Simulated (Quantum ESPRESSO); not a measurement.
**Energy-loss spectra of MgTe at finite momentum**

What would EELS show for MgTe at finite q?

Method: DFT, PBE, plane waves with norm-conserving potentials (PseudoDojo), scalar-relativistic, Liouville-Lanczos linear response at finite momentum transfer, in Quantum ESPRESSO 7.5.

**1. Set-up**

The structure is cubic, space group F-43m (No. 216). The conventional cell has a = 6.464 Å, b = 6.464 Å, c = 6.464 Å, α = 90.00°, β = 90.00°, γ = 90.00°. Te has 4 Mg at 2.80 Å nearest. Nearest to Mg lie 4 Te at 2.80 Å. Farther neighbours and most contacts between anions are not listed.

**2. Ground state**

The self-consistent density comes first; it also tells whether there is a gap, which decides the occupations and the need for a Drude term.

This step: DFT, PBE, plane waves with norm-conserving potentials (PseudoDojo), scalar-relativistic, ground state (Quantum ESPRESSO 7.5).

Contents of scf.in:

```
&control
  calculation = 'scf'
  prefix = 'x'
  outdir = './tmp'
  pseudo_dir = './'
  verbosity = 'high'
/
&system
  ibrav = 0
  nat = 2
  ntyp = 2
  ecutwfc = 90
  occupations = 'smearing'
  smearing = 'fd'
  degauss = 0.003675
  nbnd = 17
/
&electrons
  conv_thr = 1e-09
  electron_maxstep = 100
/
ATOMIC_SPECIES
  Te 1.0 Te.upf
  Mg 1.0 Mg.upf
CELL_PARAMETERS angstrom
  0.000000000000 3.231998823900 3.231998823900
  3.231998823900 0.000000000000 3.231998823900
  3.231998823900 3.231998823900 0.000000000000
ATOMIC_POSITIONS crystal
  Te 0.250000000000 0.250000000000 0.250000000000
  Mg 0.000000000000 0.000000000000 0.000000000000
K_POINTS automatic
  6 6 6 0 0 0
```

Command:

```console
mpirun -n 4 pw.x -nk 4 -in scf.in
```

Output:

```text
for quantum simulation of materials; please cite

     using ibrav=0 with symmetry is DISCOURAGED, use correct ibrav instead

     G-vector sticks info
     --------------------
     sticks:   dense  smooth     PW     G-vecs:    dense   smooth      PW
     Sum        1843    1843    517                52393    52393    7943

     Using Slab Decomposition

     bravais-lattice index     =            0
     lattice parameter (alat)  =       8.6374  a.u.
[...]
hartree contribution      =     110.65091684 Ry
     xc contribution           =     -65.14820047 Ry
     ewald contribution        =    -154.62969853 Ry

     convergence has been achieved in   8 iterations

     XML data file, charge density, pseudopotentials, collected wavefunctions

                                        0.00s GPU  (     138 calls)

=------------------------------------------------------------------------------=
   JOB DONE.
=------------------------------------------------------------------------------=
[key lines of the parts left out:]
!    total energy              =    -328.63899374 Ry
the Fermi energy is     5.8705 ev
```

The job ended after 8.1 s (4 MPI ranks of Arm Neoverse V2, shared host; peak memory 0.1 GiB; 32 s of CPU time).

Numbers from this step:

| Property | Result |
| --- | --- |
| total energy | -328.6 Ry |
| gap on the k-mesh | 2.407 eV |
| direct gap on the mesh | 2.407 eV |

There is a gap, 2.41 eV on this mesh (points off the mesh can give less).

**3. Ground state with the final occupations**

The ground state once more, with the occupations that the first run showed to fit.

Changes to scf.in since step 2:

```diff
@@ -12,6 +12,3 @@
   ecutwfc = 90
-  occupations = 'smearing'
-  smearing = 'fd'
-  degauss = 0.003675
-  nbnd = 17
+  occupations = 'fixed'
 /
```

Command:

```console
mpirun -n 4 pw.x -nk 4 -in scf.in
```

Output:

```text
[banner, memory and clock lines left out]

     using ibrav=0 with symmetry is DISCOURAGED, use correct ibrav instead

     G-vector sticks info

     bravais-lattice index     =            0
     lattice parameter (alat)  =       8.6374  a.u.
     unit-cell volume          =     455.6592 (a.u.)^3
     number of atoms/cell      =            2
     number of atomic types    =            2
     number of electrons       =        26.00
     number of Kohn-Sham states=           13
[...]
!    total energy              =    -328.63899374 Ry
     estimated scf accuracy    <          1.6E-10 Ry

     The total energy is the sum of the following terms:
     one-electron contribution =    -219.51209159 Ry
     hartree contribution      =     110.65101326 Ry
     xc contribution           =     -65.14821688 Ry
     ewald contribution        =    -154.62969853 Ry

     convergence has been achieved in   8 iterations

     XML data file, charge density, pseudopotentials, collected wavefunctions

                                        0.00s GPU  (     138 calls)
```

Run time: 6.7 s. Hardware: 4 MPI ranks; peak memory 0.1 GiB.

**4. Loss function, TDDFT**

At finite momentum transfer the loss function −Im 1/ε shows plasmons and single-particle transitions.

This step: DFT, PBE, plane waves with norm-conserving potentials (PseudoDojo), scalar-relativistic, Liouville-Lanczos linear response at finite momentum transfer (Quantum ESPRESSO 7.5).

Contents of eels.in:

```
&lr_input
  prefix = 'x'
  outdir = './tmp'
  restart = .false.
/
&lr_control
  calculator = 'lanczos'
  itermax = 300
  q1 = 0.21824
  q2 = 0.0
  q3 = 0.0
  approximation = 'TDDFT'
  pseudo_hermitian = .true.
/
```

Contents of spectrum.in:

```
&lr_input
  prefix = 'x'
  outdir = './tmp'
  eels = .true.
  itermax0 = 300
  itermax = 20000
  extrapolation = 'osc'
  epsil = 0.02205
  units = 1
  start = 0.0
  end = 40
  increment = 0.08
/
```

Command:

```console
mpirun -n 4 turbo_eels.x -nk 4 -in eels.in
turbo_spectrum.x -in spectrum.in
```

Output:

```text
[banner, memory and clock lines left out]

     IMPORTANT: XC functional enforced from input :
     Exchange-correlation= PBE
                           (   1   4   3   4   0   0   0)
     Any further DFT definition will be discarded

     G-vector sticks info

     I. Timrov, N. Vast, R. Gebauer, and S. Baroni,
     Electron energy loss and inelastic x-ray scattering cross sections
     from time-dependent density-functional perturbation theory
     Phys. Rev. B 88, 064301 (2013); ibid. 91, 139901 (2015).

     I. Timrov, N. Vast, R. Gebauer, and S. Baroni,
     to time-dependent density-functional perturbation theory
     Comp. Phys. Commun. 196, 460 (2015).

     O. Motornyi, N. Vast, I. Timrov, O. Baseggio, S. Baroni, and A. Dal Corso
     Electron energy loss spectroscopy of bulk gold with ultrasoft
     pseudopotentials and the Liouville-Lanczos method
     Phys. Rev. B  102, 035156 (2020).

     Using the TDDFT approximation

     Transferred momentum: q = (   0.21824   0.00000   0.00000  ) in units 2*pi/a

     G-vector sticks info

     bravais-lattice index     =            0
     lattice parameter (alat)  =       8.6374  a.u.
     unit-cell volume          =     455.6592 (a.u.)^3
     number of atoms/cell      =            2
     number of atomic types    =            2
     number of electrons       =        26.00
     number of Kohn-Sham states=           13
     kinetic-energy cutoff     =      90.0000  Ry
     charge density cutoff     =     360.0000  Ry
     Exchange-correlation= PBE
                           (   1   4   3   4   0   0   0)

     celldm(1)=   8.637440  celldm(2)=   0.000000  celldm(3)=   0.000000
     celldm(4)=   0.000000  celldm(5)=   0.000000  celldm(6)=   0.000000

     crystal axes: (cart. coord. in units of alat)
               a(1) = (   0.000000   0.707107   0.707107 )
               a(2) = (   0.707107   0.000000   0.707107 )
               a(3) = (   0.707107   0.707107   0.000000 )

     reciprocal axes: (cart. coord. in units 2 pi/alat)
               b(1) = ( -0.707107  0.707107  0.707107 )
               b(2) = (  0.707107 -0.707107  0.707107 )
               b(3) = (  0.707107  0.707107 -0.707107 )

     ./Te.upf
     Pseudo is Norm-conserving + core correction, Zval = 16.0
     Generated using ONCVPSP code by D. R. Hamann
     Using radial grid of 1294 points,  6 beta functions with:
                l(1) =   0
                l(2) =   0
                l(3) =   1
                l(4) =   1
                l(5) =   2
                l(6) =   2

     ./Mg.upf
     Pseudo is Norm-conserving, Zval = 10.0
     Generated using ONCVPSP code by D. R. Hamann
     Using radial grid of 1510 points,  4 beta functions with:
                l(1) =   0
                l(2) =   0
                l(3) =   1
                l(4) =   1

     atomic species   valence    mass     pseudopotential
     Te               16.00     1.00000     Te( 1.00)
     Mg               10.00     1.00000     Mg( 1.00)

     24 Sym. Ops. (no inversion) found

   Cartesian axes

     site n.     atom                  positions (alat units)
         1        Te     tau(   1) = (   0.3535534   0.3535534   0.3535534  )
         2        Mg     tau(   2) = (   0.0000000   0.0000000   0.0000000  )

     number of k points=   150

     Number of k-points >= 100: set verbosity='high' to print them.

     Dense  grid:    52393 G-vectors     FFT dimensions: (  54,  54,  54)

     The potential is recalculated from file :

     Starting wfcs are   14 atomic wfcs

     Band Structure Calculation
     Davidson diagonalization with overlap

     ethr =  1.00E-11,  avg # of iterations = 12.4

     End of band structure calculation

     Number of k-points >= 100: set verbosity='high' to print the bands.

     highest occupied level (ev):     4.4254

     XML data file, pseudopotentials, collected wavefunctions

     bravais-lattice index     =            0
     lattice parameter (a_0)   =       8.6374  a.u.
     unit-cell volume          =     455.6592 (a.u.)^3
     number of atoms/cell      =            2
     number of atomic types    =            2
     kinetic-energy cut-off    =      90.0000  Ry
     charge density cut-off    =     360.0000  Ry
     Exchange-correlation= PBE
                           (   1   4   3   4   0   0   0)

     celldm(1)=    8.63744  celldm(2)=    0.00000  celldm(3)=    0.00000
     celldm(4)=    0.00000  celldm(5)=    0.00000  celldm(6)=    0.00000

     crystal axes: (cart. coord. in units of a_0)
               a(1) = (  0.0000  0.7071  0.7071 )
               a(2) = (  0.7071  0.0000  0.7071 )
               a(3) = (  0.7071  0.7071  0.0000 )

     reciprocal axes: (cart. coord. in units 2 pi/a_0)
               b(1) = ( -0.7071  0.7071  0.7071 )
               b(2) = (  0.7071 -0.7071  0.7071 )
               b(3) = (  0.7071  0.7071 -0.7071 )

     Atoms inside the unit cell:

   Cartesian axes

     site n.  atom      mass           positions (a_0 units)
        1     Te      1.0000   tau( 1) = (    0.35355    0.35355    0.35355  )
        2     Mg      1.0000   tau( 2) = (    0.00000    0.00000    0.00000  )

      4 Sym.Ops. (no q -> -q+G )

                                    s                        frac. trans.

      isym =  1     identity

 cryst.   s( 1) = (     1          0          0      )
                  (     0          1          0      )
                  (     0          0          1      )

 cart.    s( 1) = (  1.0000000 -0.0000000  0.0000000 )
                  ( -0.0000000  1.0000000  0.0000000 )
                  ( -0.0000000  0.0000000  1.0000000 )

 cryst.   s( 2) = (    -1          0          0      )
                  (    -1          0          1      )
                  (    -1          1          0      )

 cart.    s( 2) = (  1.0000000  0.0000000 -0.0000000 )
                  ( -0.0000000 -1.0000000 -0.0000000 )
                  ( -0.0000000 -0.0000000 -1.0000000 )

 cryst.   s( 3) = (    -1          0          0      )
                  (    -1          1          0      )
                  (    -1          0          1      )

 cart.    s( 3) = (  1.0000000 -0.0000000  0.0000000 )
                  ( -0.0000000 -0.0000000 -1.0000000 )
                  ( -0.0000000 -1.0000000 -0.0000000 )

 cryst.   s( 4) = (     1          0          0      )
                  (     0          0          1      )
                  (     0          1          0      )

 cart.    s( 4) = (  1.0000000  0.0000000 -0.0000000 )
                  ( -0.0000000  0.0000000  1.0000000 )
                  ( -0.0000000  1.0000000  0.0000000 )

     G cutoff =  680.3194  (  52393 G-vectors)     FFT grid: ( 54, 54, 54)
     number of k points=   150
                       cart. coord. in units 2pi/a_0
        k(    1) = (   0.0000000   0.0000000   0.0000000), wk =   0.0092593
        k(    2) = (   0.2182400   0.0000000   0.0000000), wk =   0.0000000
        k(    3) = (   0.1178511   0.1178511  -0.1178511), wk =   0.0185185
        k(    4) = (   0.3360911   0.1178511  -0.1178511), wk =   0.0000000
        k(    5) = (   0.2357023   0.2357023  -0.2357023), wk =   0.0185185
        k(    6) = (   0.4539423   0.2357023  -0.2357023), wk =   0.0000000
        k(    7) = (  -0.3535534  -0.3535534   0.3535534), wk =   0.0185185
        k(    8) = (  -0.1353134  -0.3535534   0.3535534), wk =   0.0000000
        k(    9) = (   0.2357023   0.0000000  -0.0000000), wk =   0.0092593
        k(   10) = (   0.4539423   0.0000000  -0.0000000), wk =   0.0000000
        k(   11) = (   0.3535534   0.1178511  -0.1178511), wk =   0.0185185
        k(   12) = (   0.5717934   0.1178511  -0.1178511), wk =   0.0000000
        k(   13) = (  -0.2357023  -0.4714045   0.4714045), wk =   0.0185185
        k(   14) = (  -0.0174623  -0.4714045   0.4714045), wk =   0.0000000
        k(   15) = (  -0.1178511  -0.3535534   0.3535534), wk =   0.0185185
        k(   16) = (   0.1003889  -0.3535534   0.3535534), wk =   0.0000000
[...]
k(  143) = (   0.1178511  -0.3535534  -0.5892557), wk =   0.0370370
        k(  144) = (   0.3360911  -0.3535534  -0.5892557), wk =   0.0000000
        k(  145) = (   0.2357023  -0.0000000  -0.7071068), wk =   0.0185185
        k(  146) = (   0.4539423  -0.0000000  -0.7071068), wk =   0.0000000
        k(  147) = (  -0.2357023   0.0000000   0.7071068), wk =   0.0185185
        k(  148) = (  -0.0174623   0.0000000   0.7071068), wk =   0.0000000
        k(  149) = (   0.0000000  -0.7071068   0.2357023), wk =   0.0370370
        k(  150) = (   0.2182400  -0.7071068   0.2357023), wk =   0.0000000

     ./Te.upf
     Pseudo is Norm-conserving + core correction, Zval = 16.0
     Generated using ONCVPSP code by D. R. Hamann
     Using radial grid of 1294 points,  6 beta functions with:
                l(1) =   0
                l(2) =   0
                l(3) =   1
                l(4) =   1
                l(5) =   2
                l(6) =   2

     ./Mg.upf
     Pseudo is Norm-conserving, Zval = 10.0
     Generated using ONCVPSP code by D. R. Hamann
     Using radial grid of 1510 points,  4 beta functions with:
                l(1) =   0
                l(2) =   0
                l(3) =   1
                l(4) =   1

     LANCZOS LINEAR-RESPONSE SPECTRUM CALCULATION

     Using the pseudo-Hermitian Lanczos algorithm

     Number of Lanczos iterations =    300

     Lanczos iteration:      1
     alpha(00000001)=  0.000000
     beta (00000001)=  0.790350
     gamma(00000001)=  0.790350
     z1=       1  0.000000000000000E+00  0.000000000000000E+00

     Lanczos iteration:      2
     alpha(00000002)=  0.000000
     beta (00000002)= 16.323633
     gamma(00000002)= 16.323633
     z1=       1  0.484175526303540E-01  0.849408487188930E-18

     Lanczos iteration:      3
     alpha(00000003)=  0.000000
     beta (00000003)= 23.439744
     gamma(00000003)= 23.439744
     z1=       1  0.000000000000000E+00  0.000000000000000E+00

     Lanczos iteration:      4
     alpha(00000004)=  0.000000
     beta (00000004)= 38.132847
     gamma(00000004)= 38.132847
     z1=       1 -0.297616129789652E-01  0.153625044884228E-14

     Lanczos iteration:      5
     alpha(00000005)=  0.000000
     beta (00000005)= 55.307203
     gamma(00000005)= 55.307203
     z1=       1  0.000000000000000E+00  0.000000000000000E+00

     Lanczos iteration:      6
     alpha(00000006)=  0.000000
     beta (00000006)= 51.540968
     gamma(00000006)= 51.540968
     z1=       1  0.319363728228691E-01 -0.226295541307247E-14

     Lanczos iteration:      7
     alpha(00000007)=  0.000000
     beta (00000007)= 39.970389
     gamma(00000007)= 39.970389
     z1=       1  0.000000000000000E+00  0.000000000000000E+00

     Lanczos iteration:      8
     alpha(00000008)=  0.000000
     beta (00000008)= 42.113587
     gamma(00000008)= 42.113587
     z1=       1 -0.303111021759596E-01  0.270129693486156E-14

     Lanczos iteration:      9
     alpha(00000009)=  0.000000
     beta (00000009)= 48.517561
     gamma(00000009)= 48.517561
     z1=       1  0.000000000000000E+00  0.000000000000000E+00

     Lanczos iteration:     10
     alpha(00000010)=  0.000000
     beta (00000010)= 49.688814
     gamma(00000010)= 49.688814
     z1=       1  0.295966160193280E-01 -0.301780731605433E-14

[... 280 further cycles ...]
     Lanczos iteration:    291
     alpha(00000291)=  0.000000
     beta (00000291)= 47.181269
     gamma(00000291)= 47.181269
     z1=       1  0.000000000000000E+00  0.000000000000000E+00

     Lanczos iteration:    292
     alpha(00000292)=  0.000000
     beta (00000292)= 47.802103
     gamma(00000292)= 47.802103
     z1=       1 -0.738250678078879E-02  0.157248532635856E-13

     Lanczos iteration:    293
     alpha(00000293)=  0.000000
     beta (00000293)= 47.504081
     gamma(00000293)= 47.504081
     z1=       1  0.000000000000000E+00  0.000000000000000E+00

     Lanczos iteration:    294
     alpha(00000294)=  0.000000
     beta (00000294)= 47.795801
     gamma(00000294)= 47.795801
     z1=       1  0.733744791835392E-02 -0.155652832677512E-13

     Lanczos iteration:    295
     alpha(00000295)=  0.000000
     beta (00000295)= 47.513520
     gamma(00000295)= 47.513520
     z1=       1  0.000000000000000E+00  0.000000000000000E+00

     Lanczos iteration:    296
     alpha(00000296)=  0.000000
     beta (00000296)= 47.592105
     gamma(00000296)= 47.592105
     z1=       1 -0.732533226998698E-02  0.154771893001379E-13

     Lanczos iteration:    297
     alpha(00000297)=  0.000000
     beta (00000297)= 47.652267
     gamma(00000297)= 47.652267
     z1=       1  0.000000000000000E+00  0.000000000000000E+00

     Lanczos iteration:    298
     alpha(00000298)=  0.000000
     beta (00000298)= 47.677328
     gamma(00000298)= 47.677328
     z1=       1  0.732148188285752E-02 -0.154017127353069E-13

     Lanczos iteration:    299
     alpha(00000299)=  0.000000
     beta (00000299)= 47.499613
     gamma(00000299)= 47.499613
     z1=       1  0.000000000000000E+00  0.000000000000000E+00

     Lanczos iteration:    300
     alpha(00000300)=  0.000000
     beta (00000300)= 47.637361
     gamma(00000300)= 47.637361
     z1=       1 -0.730031106212241E-02  0.152701464957417E-13
     End of Lanczos iterations

     Finished linear response calculation...

                                        0.00s GPU  (     150 calls)
                                        0.00s GPU  (    2850 calls)

     US routines

     EELS routines
                                        0.00s GPU  (     150 calls)
```

Elapsed: 8.3 min, on 4 MPI ranks; peak memory 0.38 GiB.

Numbers from this step:

```
f-sum rule violated by                                    : 73.19 %
centre of weight of the strongest loss peak in the window : 13.93 eV
```

[end of part 1 of 2]

[Machine, clock, banner and «Message from routine» lines are left out of the logs.]

[Logs are printed without paths, hosts, clocks, repeated set-up lines and the standing remarks that a program may print on its own settings, such as how far it seeks lower states.]

[Hosts, paths, dates, database ids (printed as entryN), source tags and the programs' standing remarks are cut or masked in the printed files.]
